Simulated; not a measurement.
**Lu_Al (+1) in a 72-atom cell of AlN (P6_3mc)**

How does the lattice of AlN (P6_3mc) respond to Lu_Al at charge +1, and which states lie at the filling edge? The model is a cell of 72 host atoms with 1 Al taken out and 1 Lu put in.

Main program and level: unnamed code; plane-wave PAW DFT, r2SCAN; relaxation and single points of a defect supercell at fixed charge in a uniform background.

## Step 1: Starting point

The cell holds 72 atoms: 35 Al, 36 N and 1 Lu. Cell: a = 9.320 Å, b = 9.320 Å, c = 9.956 Å, α = 90.0°, β = 90.0°, γ = 120.0°. It derives from AlN (space group P6_3mc). Nearest the centre at fractional (0.444, 0.556, 0.500): Lu34 at 0.00 Å, N11 at 1.89 Å, N43 at 1.89 Å, N35 at 1.89 Å, N40 at 1.90 Å, Al9 at 3.07 Å, Al13 at 3.07 Å, Al41 at 3.07 Å. The cell carries charge +1.

As a file:

```xyz
72
Lattice="9.3196 0.0000 0.0000 -4.6598 8.0710 0.0000 0.0000 0.0000 9.9565" Properties=species:S:1:pos:R:3 pbc="T T T"
Al    1.5533    0.8968    2.4852
Al    0.0000    1.7936    4.9743
N     1.5533    0.8968    4.3848
N     0.0000    1.7936    1.8957
Al    1.5533    0.8968    7.4634
Al    0.0000    1.7936    9.9525
N     1.5533    0.8968    9.3631
N     0.0000    1.7936    6.8739
Al    0.0000    3.5871    2.4852
Al   -1.5533    4.4839    4.9743
N     0.0000    3.5871    4.3848
N    -1.5533    4.4839    1.8957
Al    0.0000    3.5871    7.4634
Al   -1.5533    4.4839    9.9525
N     0.0000    3.5871    9.3631
N    -1.5533    4.4839    6.8739
Al   -1.5533    6.2774    2.4852
Al   -3.1065    7.1742    4.9743
N    -1.5533    6.2774    4.3848
N    -3.1065    7.1742    1.8957
Al   -1.5533    6.2774    7.4634
Al   -3.1065    7.1742    9.9525
N    -1.5533    6.2774    9.3631
N    -3.1065    7.1742    6.8739
Al    4.6598    0.8968    2.4852
Al    3.1065    1.7936    4.9743
N     4.6598    0.8968    4.3848
N     3.1065    1.7936    1.8957
Al    4.6598    0.8968    7.4634
Al    3.1065    1.7936    9.9525
N     4.6598    0.8968    9.3631
N     3.1065    1.7936    6.8739
Al    3.1065    3.5871    2.4852
Lu    1.5533    4.4839    4.9743
N     3.1065    3.5871    4.3848
N     1.5533    4.4839    1.8957
Al    3.1065    3.5871    7.4634
Al    1.5533    4.4839    9.9525
N     3.1065    3.5871    9.3631
N     1.5533    4.4839    6.8739
Al    1.5533    6.2774    2.4852
Al    0.0000    7.1742    4.9743
N     1.5533    6.2774    4.3848
N     0.0000    7.1742    1.8957
Al    1.5533    6.2774    7.4634
Al    0.0000    7.1742    9.9525
N     1.5533    6.2774    9.3631
N     0.0000    7.1742    6.8739
Al    7.7663    0.8968    2.4852
Al    6.2130    1.7936    4.9743
N     7.7663    0.8968    4.3848
N     6.2130    1.7936    1.8957
Al    7.7663    0.8968    7.4634
Al    6.2130    1.7936    9.9525
N     7.7663    0.8968    9.3631
N     6.2130    1.7936    6.8739
Al    6.2130    3.5871    2.4852
Al    4.6598    4.4839    4.9743
N     6.2130    3.5871    4.3848
N     4.6598    4.4839    1.8957
Al    6.2130    3.5871    7.4634
Al    4.6598    4.4839    9.9525
N     6.2130    3.5871    9.3631
N     4.6598    4.4839    6.8739
Al    4.6598    6.2774    2.4852
Al    3.1065    7.1742    4.9743
N     4.6598    6.2774    4.3848
N     3.1065    7.1742    1.8957
Al    4.6598    6.2774    7.4634
Al    3.1065    7.1742    9.9525
N     4.6598    6.2774    9.3631
N     3.1065    7.1742    6.8739
```

Screening for the image-charge correction: ε∞ = (4.49, 4.49, 4.72), ε0 = (8.15, 8.15, 9.65), computed on the host (DFPT, PBEsol, on the r2SCAN cell), and a cell off the functional's own equilibrium shifts the ionic part.

The cell's shortest repeat is 9.3 Å.

The total moment is held at 1 μB.

## Step 2: Relaxing the atoms, r2SCAN

Random displacements of about 0.05 Å break the site symmetry at the start, so that the relaxation can reach a distorted minimum if there is one. Forces are taken at one point at (¼, ¼, ¼). The cell holds 1 electron fewer than the neutral one, with a uniform background that keeps it neutral on the whole. The electron count is odd, so at least one spin is unpaired; this run locks the moment at 1 μB.

File qp1_M1.relax/input.yaml:

```yaml
crystal:
  lattice:
    - [9.31956554, 9.0e-08, 0.0]
    - [-4.65978284, 8.07098046, 0.0]
    - [0.0, 0.0, 9.95647772]
  atoms:
    - { symbol: Al, position: [0.22222222, 0.11111111, 0.24960167] }
    - { symbol: Al, position: [0.11111111, 0.22222222, 0.49960167] }
    - { symbol: "N", position: [0.22222222, 0.11111111, 0.44039833] }
    - { symbol: "N", position: [0.11111111, 0.22222222, 0.19039833] }
    - { symbol: Al, position: [0.22222222, 0.11111111, 0.74960167] }
    - { symbol: Al, position: [0.11111111, 0.22222222, 0.99960167] }
    - { symbol: "N", position: [0.22222222, 0.11111111, 0.94039833] }
    - { symbol: "N", position: [0.11111111, 0.22222222, 0.69039833] }
    - { symbol: Al, position: [0.22222222, 0.44444444, 0.24960167] }
    - { symbol: Al, position: [0.11111111, 0.55555556, 0.49960167] }
    - { symbol: "N", position: [0.22222222, 0.44444444, 0.44039833] }
    - { symbol: "N", position: [0.11111111, 0.55555556, 0.19039833] }
    - { symbol: Al, position: [0.22222222, 0.44444444, 0.74960167] }
    - { symbol: Al, position: [0.11111111, 0.55555556, 0.99960167] }
    - { symbol: "N", position: [0.22222222, 0.44444444, 0.94039833] }
    - { symbol: "N", position: [0.11111111, 0.55555556, 0.69039833] }
    - { symbol: Al, position: [0.22222222, 0.77777778, 0.24960167] }
    - { symbol: Al, position: [0.11111111, 0.88888889, 0.49960167] }
    - { symbol: "N", position: [0.22222222, 0.77777778, 0.44039833] }
    - { symbol: "N", position: [0.11111111, 0.88888889, 0.19039833] }
    - { symbol: Al, position: [0.22222222, 0.77777778, 0.74960167] }
    - { symbol: Al, position: [0.11111111, 0.88888889, 0.99960167] }
    - { symbol: "N", position: [0.22222222, 0.77777778, 0.94039833] }
    - { symbol: "N", position: [0.11111111, 0.88888889, 0.69039833] }
    - { symbol: Al, position: [0.55555556, 0.11111111, 0.24960167] }
    - { symbol: Al, position: [0.44444444, 0.22222222, 0.49960167] }
    - { symbol: "N", position: [0.55555556, 0.11111111, 0.44039833] }
    - { symbol: "N", position: [0.44444444, 0.22222222, 0.19039833] }
    - { symbol: Al, position: [0.55555556, 0.11111111, 0.74960167] }
    - { symbol: Al, position: [0.44444444, 0.22222222, 0.99960167] }
    - { symbol: "N", position: [0.55555556, 0.11111111, 0.94039833] }
    - { symbol: "N", position: [0.44444444, 0.22222222, 0.69039833] }
    - { symbol: Al, position: [0.55555556, 0.44444444, 0.24960167] }
    - { symbol: Lu, position: [0.44444444, 0.55555556, 0.49960167] }
    - { symbol: "N", position: [0.55555556, 0.44444444, 0.44039833] }
    - { symbol: "N", position: [0.44444444, 0.55555556, 0.19039833] }
    - { symbol: Al, position: [0.55555556, 0.44444444, 0.74960167] }
    - { symbol: Al, position: [0.44444444, 0.55555556, 0.99960167] }
    - { symbol: "N", position: [0.55555556, 0.44444444, 0.94039833] }
    - { symbol: "N", position: [0.44444444, 0.55555556, 0.69039833] }
    - { symbol: Al, position: [0.55555556, 0.77777778, 0.24960167] }
    - { symbol: Al, position: [0.44444444, 0.88888889, 0.49960167] }
    - { symbol: "N", position: [0.55555556, 0.77777778, 0.44039833] }
    - { symbol: "N", position: [0.44444444, 0.88888889, 0.19039833] }
    - { symbol: Al, position: [0.55555556, 0.77777778, 0.74960167] }
    - { symbol: Al, position: [0.44444444, 0.88888889, 0.99960167] }
    - { symbol: "N", position: [0.55555556, 0.77777778, 0.94039833] }
    - { symbol: "N", position: [0.44444444, 0.88888889, 0.69039833] }
    - { symbol: Al, position: [0.88888889, 0.11111111, 0.24960167] }
    - { symbol: Al, position: [0.77777778, 0.22222222, 0.49960167] }
    - { symbol: "N", position: [0.88888889, 0.11111111, 0.44039833] }
    - { symbol: "N", position: [0.77777778, 0.22222222, 0.19039833] }
    - { symbol: Al, position: [0.88888889, 0.11111111, 0.74960167] }
    - { symbol: Al, position: [0.77777778, 0.22222222, 0.99960167] }
    - { symbol: "N", position: [0.88888889, 0.11111111, 0.94039833] }
    - { symbol: "N", position: [0.77777778, 0.22222222, 0.69039833] }
    - { symbol: Al, position: [0.88888889, 0.44444444, 0.24960167] }
    - { symbol: Al, position: [0.77777778, 0.55555556, 0.49960167] }
    - { symbol: "N", position: [0.88888889, 0.44444444, 0.44039833] }
    - { symbol: "N", position: [0.77777778, 0.55555556, 0.19039833] }
    - { symbol: Al, position: [0.88888889, 0.44444444, 0.74960167] }
    - { symbol: Al, position: [0.77777778, 0.55555556, 0.99960167] }
    - { symbol: "N", position: [0.88888889, 0.44444444, 0.94039833] }
    - { symbol: "N", position: [0.77777778, 0.55555556, 0.69039833] }
    - { symbol: Al, position: [0.88888889, 0.77777778, 0.24960167] }
    - { symbol: Al, position: [0.77777778, 0.88888889, 0.49960167] }
    - { symbol: "N", position: [0.88888889, 0.77777778, 0.44039833] }
    - { symbol: "N", position: [0.77777778, 0.88888889, 0.19039833] }
    - { symbol: Al, position: [0.88888889, 0.77777778, 0.74960167] }
    - { symbol: Al, position: [0.77777778, 0.88888889, 0.99960167] }
    - { symbol: "N", position: [0.88888889, 0.77777778, 0.94039833] }
    - { symbol: "N", position: [0.77777778, 0.88888889, 0.69039833] }
  host:
    repeats: [3, 3, 2]
    atoms:
      - { symbol: Al, position: [0.66666667, 0.33333333, 0.49920333] }
      - { symbol: Al, position: [0.33333333, 0.66666667, 0.99920333] }
      - { symbol: "N", position: [0.66666667, 0.33333333, 0.88079667] }
      - { symbol: "N", position: [0.33333333, 0.66666667, 0.38079667] }
total_charge: 1
basis:
  ecutwfc: 500
  xc_grid: 2
hamiltonian:
  xc: r2scan
  pseudopotentials: { kind: paw, paw: { folder: soft_1 } }
kpoints:
  mp_grid: { grid: [1, 1, 1], shift: [0.25, 0.25, 0.25] }
magnetization:
  spin_polarized: true
  initial_magnetization: 1
  spin_locking: { lock_magnetization: hard }
scf:
  occupations: { method: fixed }
  max_iter: 100
output:
  forces: true
  charged_corrections:
    epsilon: [4.49, 4.49, 4.72]
    static_epsilon: [8.15, 8.15, 9.65]
    defect_position: [0.444444, 0.555556, 0.499602]
relax:
  f_tol: 0.02
  max_steps: 80
  random_displacement: { amplitude: 0.05, seed: 2181 }
checkpoint:
  write: "../qp1_M1.relax.run"
  compress: false
  write_wavefunctions: true
  write_every: 100000
```

Launch:

```sh
> dft run input.yaml --threads 4 --pin off --max-ram 7536MiB --backend cpu --events-out ev --progress --plain --runs-dir out
```

Numbers of over 12 decimals in the logs are rounded to 6 here.

What it wrote:

```text
[... repeated set-up lines and file paths are left out, and long positions are rounded to six places ...]
Warning: This run holds its total moment fixed (magnetization.spin_locking.lock_magnetization: hard) and mixes its density by anderson or broyden (scf.mixing.algorithm, typed or taken by auto). [...]
Engine: dft, aarch64-unknown-linux-gnu
Pseudopotentials: kind: paw
Pseudopotential: Al, paw, valence charge 3, recommended cutoff 500 eV (meta_gga), soft_1/Al.paw
Pseudopotential: N, paw, valence charge 5, recommended cutoff 500 eV (meta_gga), soft_1/N.paw
Pseudopotential: Lu, paw, valence charge 25, recommended cutoff 500 eV (meta_gga), soft_1/Lu.paw
Functional definition: r2SCAN
  parameter k0 = 0.174
  parameter k1 = 0.065
  parameter a1 = 4.9479
  exchange = r2scan_x(k0 = k0, k1 = k1, a1 = a1)
  correlation = r2scan_c
Crystal: 72 atoms, lattice volume = 748.907 Å³
Basis set: ecut = 500 eV, 18913 PW (Γ), exchange–correlation on 144×144×150 points (8 copies of the dense FFT grid, shifted against one another)
Bands: 227, of which v1, the nominal top of the filled ones, is band 155 counted from 1 (154 counted from 0)
Symmetry: 1 space group operations
k-points: 1
Non-local potential: Al, projectors of the file, l = 0: 2, l = 1: 2, l = 2: 1
Non-local potential: N, projectors of the file, l = 0: 2, l = 1: 2, l = 2: 1
Non-local potential: Lu, projectors of the file, l = 0: 3, l = 1: 2, l = 2: 2, l = 3: 3
PAW form: soft (Blöchl's): semilocal exchange-correlation on the pseudo side does not see the compensation charge
PAW frozen core: Al, regenerated for the run's functional (the file was generated under x = pbe(κ = 0.804, μ = 0.219515), c = pbe(β = 0.066725))
PAW frozen core: N, regenerated for the run's functional (the file was generated under x = pbe(κ = 0.804, μ = 0.219515), c = pbe(β = 0.066725))
PAW frozen core: Lu, regenerated for the run's functional (the file was generated under x = pbe(κ = 0.804, μ = 0.219515), c = pbe(β = 0.066725))
PAW one-centre angular grid: Al, 302 points (default); XC on 160 Gauss nodes
PAW one-centre angular grid: N, 302 points (default); XC on 160 Gauss nodes
PAW one-centre angular grid: Lu, 974 points (default); XC on 160 Gauss nodes
Initial density: superposition of atomic densities (chi_scale 0.1, normalization cell, long waves kept (reshape's long-wave potential 0.53 eV rms))
Starting moments: Σ|m| = 1 μB on 72 of 72 sites
Initial wavefunctions: pseudopotential atomic-orbital guess
Functional: x = r2scan, c = r2scan; τ floored in thin density (d = 2e-4 eV/Å³)
SCF iter   1: F=—  HF=-47689.136896 eV  |F-HF|=—  |Δ(HF+E_count)|=         —  Δρ=7.12e-2 (↑7.12e-2 ↓7.06e-2)  dr2=2.25e2  dr2_τ=5.11e0  dr2_m=1.29e-1  M=1.000 μB ∫|m|=1.013 μB  β_m=1.20  ethr=3.10e-3  ⟨swp⟩=5.0  Hψ=1524  notcnv=0  defer=140
preconditioner: auto → Resta (q_TF=auto, 2.354 Å⁻¹)  ε∞=3.4  [insulator: Δε(μ)=0.128 eV  Ē_g=15.286 eV  n_scr=162 (ndim 8)  ℏωp=23.5 eV  f_vac=0.000  ε∞_Penn≈3.4]
spin=Collinear: Resta preconditioning applied to the charge; magnetization (m = ρ↑ − ρ↓) channel mixes plain (no charge-response kernel on spin).
SCF iter   2: F=—  HF=-47643.107756 eV  |F-HF|=—  |Δ(HF+E_count)|=    4.60e1  Δρ=3.83e-2 (↑3.83e-2 ↓3.80e-2)  dr2=7.03e1  dr2_τ=3.63e-1  dr2_m=3.19e-3  M=1.000 μB ∫|m|=1.136 μB  β_m=1.20  ethr=3.10e-3  ⟨swp⟩=4.0  Hψ=1037  notcnv=0  defer=141  κ⁻¹=1.0e0(r=1)
SCF iter   3: F=—  HF=-47630.992048 eV  |F-HF|=—  |Δ(HF+E_count)|=    1.21e1  Δρ=1.94e-2 (↑1.77e-2 ↓1.94e-2)  dr2=7.88e0  dr2_τ=9.49e-2  dr2_m=1.07e-1  M=1.000 μB ∫|m|=1.287 μB  β_m=1.20  ethr=3.10e-3  ⟨swp⟩=3.5  Hψ=807  notcnv=0  defer=138  κ⁻¹=7.0e-2(r=2)
SCF iter   4: F=—  HF=-47631.030456 eV  |F-HF|=—  |Δ(HF+E_count)|=   3.84e-2  Δρ=1.39e-2 (↑1.29e-2 ↓1.39e-2)  dr2=2.83e0  dr2_τ=4.87e-2  dr2_m=7.71e-2  M=1.000 μB ∫|m|=1.229 μB  β_m=1.20  ethr=2.55e-3  ⟨swp⟩=2.0  Hψ=637  notcnv=0  defer=134  κ⁻¹=2.6e-2(r=3)
SCF iter   5: F=—  HF=-47631.260819 eV  |F-HF|=—  |Δ(HF+E_count)|=   2.30e-1  Δρ=8.99e-3 (↑8.55e-3 ↓8.99e-3)  dr2=1.44e0  dr2_τ=1.71e-2  dr2_m=7.05e-3  M=1.000 μB ∫|m|=1.175 μB  β_m=1.20  ethr=9.16e-4  ⟨swp⟩=3.0  Hψ=636  notcnv=0  defer=141  κ⁻¹=3.8e-3(r=4)
SCF iter   6: F=—  HF=-47631.491655 eV  |F-HF|=—  |Δ(HF+E_count)|=   2.31e-1  Δρ=7.21e-3 (↑3.99e-3 ↓7.21e-3)  dr2=6.94e-1  dr2_τ=1.64e-2  dr2_m=9.21e-2  M=1.000 μB ∫|m|=1.174 μB  β_m=1.20  ethr=4.65e-4  ⟨swp⟩=3.0  Hψ=639  notcnv=0  defer=141  κ⁻¹=2.1e-3(r=5)
SCF iter   7: F=—  HF=-47631.570360 eV  |F-HF|=—  |Δ(HF+E_count)|=   7.87e-2  Δρ=8.38e-3 (↑2.74e-3 ↓8.38e-3)  dr2=7.94e-1  dr2_τ=3.66e-3  dr2_m=7.43e-2  M=1.000 μB ∫|m|=1.163 μB  β_m=1.20  ethr=2.25e-4  ⟨swp⟩=2.0  Hψ=629  notcnv=0  defer=141  κ⁻¹=1.9e-3(r=6)
SCF iter   8: F=—  HF=-47631.568790 eV  |F-HF|=—  |Δ(HF+E_count)|=   1.57e-3  Δρ=8.13e-3 (↑2.74e-3 ↓8.13e-3)  dr2=7.58e-1  dr2_τ=3.65e-3  dr2_m=6.85e-2  M=1.000 μB ∫|m|=1.160 μB  β_m=1.20  ethr=2.25e-4  ⟨swp⟩=1.0  Hψ=322  notcnv=0  defer=136  κ⁻¹=1.7e-6(r=7)
SCF iter   9: F=—  HF=-47631.600965 eV  |F-HF|=—  |Δ(HF+E_count)|=   3.22e-2  Δρ=1.40e-2 (↑2.21e-3 ↓1.40e-2)  dr2=1.68e0  dr2_τ=3.73e-3  dr2_m=2.97e-1  M=1.000 μB ∫|m|=1.169 μB  β_m=1.20  ethr=2.25e-4  ⟨swp⟩=3.0  Hψ=484  notcnv=0  defer=141  κ⁻¹=1.0e-6(r=8)
[...]
relax step   8: F+E_penalty+E_count = -47636.56436257 eV  Δ(F+E_penalty+E_count) = -4.852e-4 eV  max|allowed force component| = 9.101e-3 eV/Å  Δτ_max = 0.0098 Å  (11 SCF iters, accepted)
NSCF: frozen V_eff on 1 k-points
the band table was solved once a step of the walk had ended and its energy, with any forces and stress, was formed, with the checks that follow a solve (2366 applications of the Hamiltonian). They found nothing against the state; [...]
iter 1 solved again at ethr=4.94e-12 eV; its pass at ethr=3.10e-3 eV (dr2=1.53e-8 eV) is discarded
SCF iter   1: F=—  HF=-47636.564363 eV  |F-HF|=—  |Δ(HF+E_count)|=         —  Δρ=1.09e-6 (↑1.03e-6 ↓1.09e-6)  dr2=1.53e-8  dr2_τ=2.34e-10  dr2_m=6.04e-11  M=1.000 μB ∫|m|=1.147 μB  β_m=1.20  ethr=4.94e-12  ⟨swp⟩=2.0  Hψ=1273  notcnv=0
SCF iter   2: F=-47636.564363 eV  HF=-47636.564363 eV  |F-HF|=1.30e-8  |Δ(HF+E_count)|=   1.22e-8  Δρ=9.04e-7 (↑9.01e-7 ↓9.04e-7)  dr2=1.06e-8  dr2_τ=1.33e-10  dr2_m=8.17e-12  M=1.000 μB ∫|m|=1.147 μB  ethr=4.94e-12  ⟨swp⟩=3.0  Hψ=969  notcnv=0
SCF 9 converged in 2 iterations: F = -47636.564363 eV  dr2 = 1.06e-8
NSCF: frozen V_eff on 1 k-points
the band table was solved once a step of the walk had ended and its energy, with any forces and stress, was formed, with the checks that follow a solve (1579 applications of the Hamiltonian). They found nothing against the state; [...]
SCF converged after 2 iterations
Stability not checked: this state was not tested for a lower state beside it, because the mixer in use, unlike msr1, does not test its closes by its own steps (another_mixer; see scf.mixing.algorithm and scf.lower_state_search)
Magnetization: 1.0000 μB (155.0000 up, 154.0000 down)
Absolute magnetization: 1.1511 μB (∫|ρ↑−ρ↓|, with the PAW one-centre terms)
Spin contamination: 0.0042 ħ² per cell (⟨S²⟩ above its minimum at these occupations)
Per-site moments (μB) at R_I (Å): [(-0.000145518, 0.774690), (0.00016129, 0.765844), (0.00531893, 0.775327), [... 69 left out ...]
Free energy (F): -47636.564363 eV
Harris-Foulkes:  -47636.564363 eV  (|F-HF|=1.30e-8)
Internal energy: -47636.564363 eV  (E = F + TS)
E sigma→0 (E₀):  -47636.564363 eV
Fermi energy:    7.085198 (↑ 7.053404, ↓ 7.085198) eV
--- Per-component energies (eV) ---
  E_band       = 386.239692
  E_kinetic    = 6077.082670
  E_local      = -17236.890150  (includes V_loc(G=0)·N_el)
  E_nonlocal   = 2234.640086
  E_hartree    = 7079.918959
  E_xc         = -3633.642675
  E_vxc        = -4493.603644  (∫ρ·V_xc dr)
  E_paw        = -28731.952806  (= ΣΔE_a)
  E_vpaw       = -595.765969  (= ΣTr[D̂ρ^β])
  E_aug_tail   = 0.000347  (compensation charges beyond the density's cutoff)
  E_vtau       = 240.938017  (kinetic-family band-sum trace: ∫τ·v_τ [+ j·A + Jᵃ·Aᵃ] dr)
  E_ewald      = -13423.225783
  E_core_change = -2.495012  (= ΣΔE_core)
  E_smearing   = -0.000000  (= −TS)
  E_closure    = 0.000000  (closes the sum)
  E_deformation_potential = 17.696646  (in the stress; not in F)
  Σ components = -47636.564363   (vs F -47636.564363, Δ=0.00e0)
--- Forces (eV/Å), atoms counted from 1 ---
  atom   1  Al     0.00101914    -0.00151748    -0.00118081
  atom   2  Al     0.00524872     0.00249408     0.00020457
  [... 6 atoms left out ...]
  atom   9  Al     0.00301443     0.00064672    -0.00515686
  [... 1 atom left out ...]
  atom  11  N     -0.00281562     0.00146705     0.00700266
  [... 1 atom left out ...]
  atom  13  Al     0.00103597     0.00117470     0.00082925
  [... 20 atoms left out ...]
  atom  34  Lu     0.00286450    -0.00193970    -0.00174323
  atom  35  N     -0.00484775    -0.00162179     0.00600428
  [... 1 atom left out ...]
  atom  37  Al    -0.00058864     0.00030164     0.00320481
  [... 2 atoms left out ...]
  atom  40  N     -0.00108734    -0.00046514    -0.00687024
  atom  41  Al    -0.00073738    -0.00292280    -0.00889063
  [... 1 atom left out ...]
  atom  43  N     -0.00500846     0.00726853     0.00356895
  [... 1 atom left out ...]
  atom  45  Al    -0.00046657    -0.00082314     0.00548110
  [... 27 atoms left out ...]
  max |Σ_I F_I| component: 1.55e-2 eV/Å
--- Charged-cell corrections in eV (Makov–Payne, q = +1.000 e, ε = [8.150, 8.150, 9.650]) ---
  F (periodic)     = -47636.564363  (uncorrected; the corrections below are reported, never added to it)
  E_corr1          = +0.262777  (monopole, q²α_M/2ε̄L, of the cell on which ε is isotropic)
  F Makov-Payne    = -47636.301585  (F + E_corr1; no measured alignment; for a localised charge, not one spread in a band: unchecked)
  no potential alignment in this run, which stands beside a crystal: run the host's input off dft write-host-input, and read the two finished runs by dft place-levels (neither reads a slab, a wire or a sheet, whose cell leaves a vacuum)
--- Band table (eV) ---
  k-point 0 ↑: bands = ["-47.7045", "-18.1707", "-18.0707", "-17.9447", [... 219 left out ...] "18.1926", "18.2170", "18.2320", "18.3980"]
  k-point 0 ↓: bands = ["-47.6652", "-18.0822", "-18.0280", "-17.9326", [... 219 left out ...] "18.2047", "18.2288", "18.2523", "18.4141"]
--- Relaxed structure (8 steps of the walk, 7 accepted, 0 SCFs on fresh bases) ---
  F+E_penalty+E_count = -47636.56436257 eV   max|allowed force component| = 9.101e-3 eV/Å
  atoms:
    - { symbol: Al, position: [0.221298, 0.111392, 0.249415] }
    - { symbol: Al, position: [0.105120, 0.218598, 0.501765] }
    [... 6 atoms left out ...]
    - { symbol: Al, position: [0.214289, 0.441506, 0.244441] }
    [... 1 atom left out ...]
    - { symbol: N, position: [0.195851, 0.433600, 0.433656] }
    [... 1 atom left out ...]
    - { symbol: Al, position: [0.220845, 0.444716, 0.754804] }
    [... 20 atoms left out ...]
    - { symbol: Lu, position: [0.447649, 0.551620, 0.487317] }
    - { symbol: N, position: [0.574705, 0.425631, 0.430616] }
    [... 1 atom left out ...]
    - { symbol: Al, position: [0.555959, 0.444299, 0.756239] }
    [... 2 atoms left out ...]
    - { symbol: N, position: [0.444656, 0.555498, 0.703216] }
    - { symbol: Al, position: [0.558426, 0.785660, 0.244753] }
    [... 1 atom left out ...]
    - { symbol: N, position: [0.566206, 0.803346, 0.433896] }
    [... 1 atom left out ...]
    - { symbol: Al, position: [0.555517, 0.779304, 0.754704] }
    [... 27 atoms left out ...]
```

Elapsed: 4.7 min, on 4 threads of Arm Neoverse V2, shared host; peak memory 2.8 GiB; 18 min of CPU time.

(Part 1 of 2 ends here.)

[Logs are printed without paths, hosts, clocks, repeated set-up lines and the standing remarks that a program may print on its own settings, such as how far it seeks lower states.]

[Hosts, paths, dates, database ids (printed as entryN), source tags and the programs' standing remarks are cut or masked in the printed files.]

[A defect's name tells the site on which it was built; relaxed atoms can leave that site.]

[For some hosts the program warned that the k-mesh of the response run may be too coarse for force constants and the static dielectric constant; such warnings are not shown here.]
